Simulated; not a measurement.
## NbC (Niobocarbide, Fm-3m) under biaxial strain in the (111) plane

Aim: how do the optical modes of NbC (Niobocarbide, Fm-3m) shift and split under this strain?

Program: an electronic-structure code. Level of theory: DFT LDA, scalar-relativistic, plane waves, PAW; PAW set soft_1. Results are calculated unless marked as measured.

Most raw output is cut from this account.

### Step 1. Starting point

It takes space group Fm-3m (No. 225, cubic). Conventional cell: a = 4.469 Å, b = 4.469 Å, c = 4.469 Å, α = 90.00°, β = 90.00°, γ = 90.00°. C has 6 Nb at 2.23 Å nearest. Nb has 6 C at 2.23 Å nearest. Farther neighbours are not listed.

### Step 2. A rough relaxation first

The start is far from rest, so a relaxation with loose tolerances brings it close first.

Input file input.yaml:

```yaml
crystal:
  lattice:
    - [0.0, 2.23455, 2.23455]
    - [2.23455, 0.0, 2.23455]
    - [2.23455, 2.23455, 0.0]
  atoms:
    - { symbol: C, position: [0.5, 0.5, 0.5] }
    - { symbol: Nb, position: [0.0, 0.0, 0.0] }
kpoints:
  mp_grid: { grid: [8, 8, 8] }
hamiltonian:
  xc: lda
  pseudopotentials: { kind: paw, paw: { folder: soft_1 }, xc_functional: pbe }
scf:
  occupations: { method: gaussian, width: 0.1 }
output:
  forces: true
  stress: true
  eigenvalues: true
relax:
  adjacent_minimum: "off"
  f_tol: 0.05
  max_steps: 80
  cell: { stress_tol: 0.5 }
```

Launch:

```
> dft run input.yaml --threads 4 --pin off --max-ram 10240MiB --backend cpu --events-out ev --progress --plain --runs-dir out
```

Elapsed: 1.3 s, on 4 threads of Arm Neoverse V1, shared host; peak memory 0.28 GiB; 4 s of CPU time.

Step by step:

```
step  energy less that of the first step (eV)  largest force component (eV/Å)  pressure (GPa)  volume (Å³)
   1                                   0.0000                          0.0000           -8.89        22.32
   2                                  -0.0133                          0.0000            5.28        21.37
   3                                  -0.0183                          0.0000           -0.23        21.71
  4*                                  -0.0177                          0.0000           -0.27        21.71
```

Relaxation steps marked * repeat the geometry before them on a plane-wave basis chosen anew for their cell, so energy and pressure can jump there.

Forces are held to the 48 operations that the run works with; a distortion that breaks them can't arise in this run.

```csv
"conventional cell, symmetrised",before,after,change
a (Å),4.469,4.428,-0.9 %
b (Å),4.469,4.428,-0.9 %
c (Å),4.469,4.428,-0.9 %
volume (Å³/atom),11.16,10.85,-2.7 %
```

The relaxed structure:

```cif
data_structure
_symmetry_space_group_name_H-M 'P 1'
_symmetry_Int_Tables_number 1
_cell_length_a 3.1313
_cell_length_b 3.1313
_cell_length_c 3.1313
_cell_angle_alpha 60.000
_cell_angle_beta 60.000
_cell_angle_gamma 60.000
_cell_volume 21.71
loop_
_atom_site_label
_atom_site_type_symbol
_atom_site_fract_x
_atom_site_fract_y
_atom_site_fract_z
_atom_site_occupancy
C1 C 0.50000 0.50000 0.50000 1
Nb2 Nb 0.00000 0.00000 0.00000 1
```

Numbers from this step:

* pressure: -0.2707 GPa
* volume per atom: 10.85 Å³
* gap on the k-mesh: 0 eV

In this step the volume went from 11.16 to 10.85 Å³/atom.

### Step 3. Relaxation

The cell and atoms are relaxed, since residual forces and stress would shift the frequencies.

input.yaml, the sections that differ from step 2:

```yaml
crystal:
  lattice:
    - [0.0, 2.2141489242, 2.2141489242]
    - [2.2141489242, 0.0, 2.2141489242]
    - [2.2141489242, 2.2141489242, 0.0]
  atoms:
    - { symbol: C, position: [0.5, 0.5, 0.5] }
    - { symbol: Nb, position: [0.0, 0.0, 0.0] }
kpoints:
  mp_grid: { grid: [16, 16, 16] }
output:
  forces: true
  stress: true
  eigenvalues: true
  write_density: true
  write_potential: true
  elf: true
  volumetric_format: npy
relax:
  adjacent_minimum: "off"
  f_tol: 0.005
  max_steps: 80
  cell: { stress_tol: 0.05 }
# hamiltonian, scf: as in step 2
```

The job ended after 3.4 s (4 threads; peak memory 0.34 GiB).

Little changed from the start: no atom moved by 0.005 Å and no cell edge by 0.1 %.

This step gave:

| Item | Value |
| --- | --- |
| pressure | -0.001532 GPa |

Valence density in the ac plane of the conventional cell at fractional y = 0.000, with atoms of C and Nb within 0.2 Å of it. It is the smooth field of the valence electrons, not physical close to the nuclei.

Values in e/Å³, 14 rows by 14 columns, each cell a mean:
```
5.1 4.5 2.0 0.6 0.6 1.2 1.6 1.7 1.5 0.9 0.5 1.1 3.3 5.0
3.7 2.6 1.0 0.4 0.5 0.8 1.2 1.3 1.0 0.6 0.4 0.6 1.7 3.3
1.2 0.8 0.4 0.3 0.3 0.5 0.6 0.7 0.5 0.4 0.3 0.3 0.6 1.1
0.6 0.5 0.3 0.3 0.3 0.4 0.6 0.7 0.5 0.3 0.2 0.3 0.4 0.5
0.9 0.7 0.5 0.3 0.4 1.0 2.0 2.3 1.5 0.6 0.3 0.4 0.6 0.9
1.6 1.3 0.7 0.5 0.8 2.6 4.5 4.8 3.7 1.5 0.5 0.5 1.0 1.5
1.6 1.6 0.9 0.6 1.2 3.7 5.1 4.8 4.8 2.3 0.7 0.7 1.3 1.7
1.7 1.5 0.9 0.5 1.1 3.3 5.0 5.1 4.5 2.0 0.6 0.6 1.2 1.6
1.3 1.0 0.6 0.4 0.6 1.7 3.3 3.7 2.6 1.0 0.4 0.5 0.8 1.2
0.7 0.5 0.4 0.3 0.3 0.6 1.1 1.2 0.8 0.4 0.3 0.3 0.5 0.6
0.7 0.5 0.3 0.2 0.3 0.4 0.5 0.6 0.5 0.3 0.3 0.3 0.4 0.6
2.3 1.5 0.6 0.3 0.4 0.6 0.9 0.9 0.7 0.5 0.3 0.4 1.0 2.0
4.8 3.7 1.5 0.5 0.5 1.0 1.5 1.6 1.3 0.7 0.5 0.8 2.6 4.5
4.8 4.8 2.3 0.7 0.7 1.3 1.7 1.6 1.6 0.9 0.6 1.2 3.7 5.1
```
Columns run along a (4.4 Å), rows up along c (4.4 Å), edges of the conventional cell, whose origin can differ from the input's. Atoms in or near the plane, at fractional coordinates: C at (0.50, 0.00), C at (0.00, 0.50), Nb at (0.00, 0.00), Nb at (0.50, 0.50).

ELF in the ac plane of the conventional cell at fractional y = 0.000, with atoms of C and Nb within 0.2 Å of it. It is the smooth field of the valence electrons, not physical close to the nuclei.

Values, 14 rows by 14 columns, each cell a mean:
```
0.44 0.70 0.59 0.27 0.57 0.71 0.38 0.26 0.60 0.72 0.36 0.39 0.70 0.54
0.71 0.67 0.40 0.22 0.53 0.75 0.71 0.69 0.76 0.68 0.34 0.26 0.56 0.70
0.42 0.33 0.19 0.22 0.40 0.53 0.57 0.57 0.55 0.47 0.29 0.18 0.26 0.39
0.36 0.35 0.32 0.27 0.22 0.22 0.27 0.29 0.26 0.21 0.23 0.29 0.34 0.36
0.71 0.71 0.61 0.32 0.19 0.40 0.59 0.62 0.51 0.28 0.21 0.47 0.68 0.72
0.50 0.68 0.71 0.35 0.33 0.67 0.70 0.63 0.71 0.51 0.26 0.55 0.76 0.60
0.10 0.50 0.71 0.36 0.42 0.71 0.44 0.24 0.63 0.62 0.29 0.57 0.69 0.26
0.26 0.60 0.72 0.36 0.39 0.70 0.54 0.44 0.70 0.59 0.27 0.57 0.71 0.38
0.69 0.76 0.68 0.34 0.26 0.56 0.70 0.71 0.67 0.40 0.22 0.53 0.75 0.71
0.57 0.55 0.47 0.29 0.18 0.26 0.39 0.42 0.33 0.19 0.22 0.40 0.53 0.57
0.29 0.26 0.21 0.23 0.29 0.34 0.36 0.36 0.35 0.32 0.27 0.22 0.22 0.27
0.62 0.51 0.28 0.21 0.47 0.68 0.72 0.71 0.71 0.61 0.32 0.19 0.40 0.59
0.63 0.71 0.51 0.26 0.55 0.76 0.60 0.50 0.68 0.71 0.35 0.33 0.67 0.70
0.24 0.63 0.62 0.29 0.57 0.69 0.26 0.10 0.50 0.71 0.36 0.42 0.71 0.44
```
Columns run along a (4.4 Å), rows up along c (4.4 Å), edges of the conventional cell, whose origin can differ from the input's. Atoms in or near the plane, at fractional coordinates: C at (0.50, 0.00), C at (0.00, 0.50), Nb at (0.00, 0.00), Nb at (0.50, 0.50).

Electrostatic potential energy in the ac plane of the conventional cell at fractional y = 0.000, with atoms of C and Nb within 0.2 Å of it. With pseudopotentials it is smooth inside the atoms' cores, unlike the true potential.

Values in eV, 14 rows by 14 columns, each cell a mean:
```
-55 -45 -19   6  13  -5 -35 -42 -21   8  12  -5 -33 -53
-37 -26  -5  12  17  11  -5 -10   3  15  15   5 -16 -33
 -8   0  10  16  18  17  13  12  15  18  18  14   5  -5
 12  14  17  18  16  12   6   5   9  15  17  18  15  12
  5  12  17  17  10  -5 -19 -23 -13   3  15  18  15   8
-28 -10  12  14   0 -26 -45 -49 -37 -13   9  15   3 -21
-49 -28   5  12  -8 -37 -55 -56 -49 -23   5  12 -10 -42
-42 -21   8  12  -5 -33 -53 -55 -45 -19   6  13  -5 -35
-10   3  15  15   5 -16 -33 -37 -26  -5  12  17  11  -5
 12  15  18  18  14   5  -5  -8   0  10  16  18  17  13
  5   9  15  17  18  15  12  12  14  17  18  16  12   6
-23 -13   3  15  18  15   8   5  12  17  17  10  -5 -19
-49 -37 -13   9  15   3 -21 -28 -10  12  14   0 -26 -45
-56 -49 -23   5  12 -10 -42 -49 -28   5  12  -8 -37 -55
```
Columns run along a (4.4 Å; values clipped at the 3rd and 97th percentile), rows up along c (4.4 Å), edges of the conventional cell, whose origin can differ from the input's. Atoms in or near the plane, at fractional coordinates: C at (0.50, 0.00), C at (0.00, 0.50), Nb at (0.00, 0.00), Nb at (0.50, 0.50).

In this step the volume went from 10.85 to 10.85 Å³/atom.

### Step 4. Tight relaxation

Phonons need small forces and stress, so the relaxation is finished with tight tolerances on 16×16×16 k points.

input.yaml, the sections that differ from step 3:

```yaml
crystal:
  lattice:
    - [0.0, 2.2134952015, 2.2134952015]
    - [2.2134952015, 0.0, 2.2134952015]
    - [2.2134952015, 2.2134952015, 0.0]
  atoms:
    - { symbol: C, position: [0.5, 0.5, 0.5] }
    - { symbol: Nb, position: [0.0, 0.0, 0.0] }
scf:
  occupations: { method: methfessel_paxton, width: 0.2 }
output:
  forces: true
  stress: true
  eigenvalues: true
relax:
  adjacent_minimum: "off"
  f_tol: 0.001
  max_steps: 60
  cell: { stress_tol: 0.01 }
# kpoints, hamiltonian: as in step 3
```

Run time: 2.8 s. Hardware: 4 threads; peak memory 0.35 GiB.

Little changed from the start: no atom moved by 0.005 Å and no cell edge by 0.1 %.

Numbers from this step:

```
pressure        : 0.007307 GPa
volume per atom : 10.84 Å³
```

The forces vanish by symmetry and the pressure is 0.007 GPa, within the tolerances set. The cell now holds 10.84 Å³/atom.

### Step 5. Modes at rest

Phonons follow from the second derivative of the energy, found here by linear response.

The modes at rest are the reference of the series.

input.yaml, the sections that differ from step 4:

```yaml
crystal:
  lattice:
    - [0.0, 2.2134451066, 2.2134451066]
    - [2.2134451066, 0.0, 2.2134451066]
    - [2.2134451066, 2.2134451066, 0.0]
  atoms:
    - { symbol: C, position: [0.5, 0.5, 0.5] }
    - { symbol: Nb, position: [0.0, 0.0, 0.0] }
output:
  eigenvalues: true
phonons:
  method: dfpt
# kpoints, hamiltonian, scf: as in step 4
# relax: removed
```

Run time: 8.9 s. Hardware: 4 threads; peak memory 0.58 GiB; 33 s of CPU time.

This step gave:

* sum-rule residual before enforcement: 9.29e-5 eV/Å²
* point group: m-3m
* highest optical mode at the zone centre (no LO-TO term): 554.6 cm⁻¹
* lowest optical zone-centre mode: 554.6 cm⁻¹

Patterns of degenerate modes are one choice out of their space. The modes at Γ (shares of kinetic energy by element, %):

```
mode  frequency (cm⁻¹)  symmetry  C %  Nb %
   1               0.0  acoustic   11    89
   2               0.0  acoustic   11    89
   3               0.0  acoustic   11    89
   4             554.6       T1u   89    11
   5             554.6       T1u   89    11
   6             554.6       T1u   89    11
```

Displacements in mode 6 (554.6 cm⁻¹), the largest set to 1:
```
C1   0.00  0.08  1.00
Nb2  0.00 -0.01 -0.13
```

Before it was imposed, the acoustic sum rule was missed by 9.3e-5 eV/Å². Small misses are needed for a sound result but don't prove that mesh and cutoff are converged. The lowest optical mode is real, 555 cm⁻¹.

### Step 6. A member of the series: biaxial strain of +4 % in the (111) plane

The cell takes a biaxial strain of +4 % in the (111) plane. The strained lengths are held, while the rest of the cell and the atoms relax.

input.yaml, the sections that differ from step 5:

```yaml
crystal:
  lattice:
    - [-0.0907496754, 2.2112332354, 2.2112332354]
    - [2.2112332354, -0.0907496754, 2.2112332354]
    - [2.2112332354, 2.2112332354, -0.0907496754]
  atoms:
    - { symbol: C, position: [0.5, 0.5, 0.5] }
    - { symbol: Nb, position: [0.0, 0.0, 0.0] }
  conventional_axes: [[-1, 1, 0], [0, -1, 1], [1, 1, 1]]
output:
  forces: true
  stress: true
  eigenvalues: true
relax:
  adjacent_minimum: "off"
  f_tol: 0.001
  max_steps: 60
  cell: { stress_tol: 0.01, fix: [a, b, gamma] }
# kpoints, hamiltonian, scf: as in step 5
# phonons: removed
```

Wall time 17 s (4 threads); peak memory 0.45 GiB.

The steps of the relaxation:

```
step  energy less that of the first step (eV)  largest force component (eV/Å)  pressure (GPa)  volume (Å³)
   1                                   0.0000                          0.0000          -16.65        22.95
   2                                  -0.0001                          0.0000          -12.67        22.62
   3                                  -0.0019                          0.0000          -14.78        22.79
   4                                  -0.0019                          0.0000          -14.75        22.79
  5*                                  -0.0018                          0.0000          -14.76        22.79
   6                                  -0.0018                          0.0000          -14.75        22.79
  7*                                  -0.0018                          0.0000          -14.75        22.79
```

Relaxation steps marked * repeat the geometry before them on a plane-wave basis chosen anew for their cell, so energy and pressure can jump there. Relaxation step 2 was tried and not accepted.

Forces are held to the 12 operations that the run works with; a distortion that breaks them can't arise in this run.

| conventional cell, symmetrised | before | after | change |
| --- | --- | --- | --- |
| a (Å) | 3.255 | 3.255 | +0.0 % |
| b (Å) | 3.255 | 3.255 | +0.0 % |
| c (Å) | 7.503 | 7.450 | -0.7 % |
| volume (Å³/atom) | 11.48 | 11.40 | -0.7 % |

Final coordinates:

```xyz
2
Lattice="-0.1010 2.2010 2.2010 2.2010 -0.1010 2.2010 2.2010 2.2010 -0.1010" Properties=species:S:1:pos:R:3 pbc="T T T"
C     2.1505    2.1505    2.1505
Nb    0.0000    0.0000    0.0000
```

This step gave:

* pressure: -14.75 GPa
* volume per atom: 11.40 Å³

The forces vanish by symmetry.

### Step 7. Zone-centre modes of the member: biaxial strain of +4 % in the (111) plane

The zone-centre modes follow for biaxial strain of +4 % in the (111) plane.

input.yaml, the sections that differ from step 6:

```yaml
crystal:
  lattice:
    - [-0.1009664303, 2.2010164805, 2.2010164805]
    - [2.2010164805, -0.1009664303, 2.2010164805]
    - [2.2010164805, 2.2010164805, -0.1009664303]
  atoms:
    - { symbol: C, position: [0.5, 0.5, 0.5] }
    - { symbol: Nb, position: [0.0, 0.0, 0.0] }
output:
  eigenvalues: true
phonons:
  method: dfpt
# kpoints, hamiltonian, scf: as in step 6
# relax: removed
```

Run time: 28 s. Hardware: 4 threads; peak memory 1.2 GiB; 1.7 min of CPU time.

This step gave:

```
sum-rule residual before enforcement                    : 1.52e-4 eV/Å²
point group                                             : -3m
highest optical mode at the zone centre (no LO-TO term) : 502.1 cm⁻¹
lowest optical zone-centre mode                         : 489.4 cm⁻¹
```

Patterns of degenerate modes are one choice out of their space. The modes at Γ (shares of kinetic energy by element, %):

```
mode  frequency (cm⁻¹)  symmetry  C %  Nb %
   1               0.0  acoustic   11    89
   2               0.0  acoustic   11    89
   3               0.0  acoustic   11    89
   4             489.4        Eu   89    11
   5             489.4        Eu   89    11
   6             502.1       A2u   89    11
```

The lowest optical mode is real, 489 cm⁻¹, and the highest lies at 502.1 cm⁻¹.

Between step 5 and this run (strain 4 %) the value for the highest optical mode at the zone centre (no LO-TO term) moves from 555 cm⁻¹ to 502 cm⁻¹ (-9 %).

(Part 1 of 2 ends here.)

[Logs are printed without paths, hosts, clocks, repeated set-up lines and the standing remarks that a program may print on its own settings, such as how far it seeks lower states.]

[Hosts, paths, dates, database ids (printed as entryN), source tags and the programs' standing remarks are cut or masked in the printed files.]
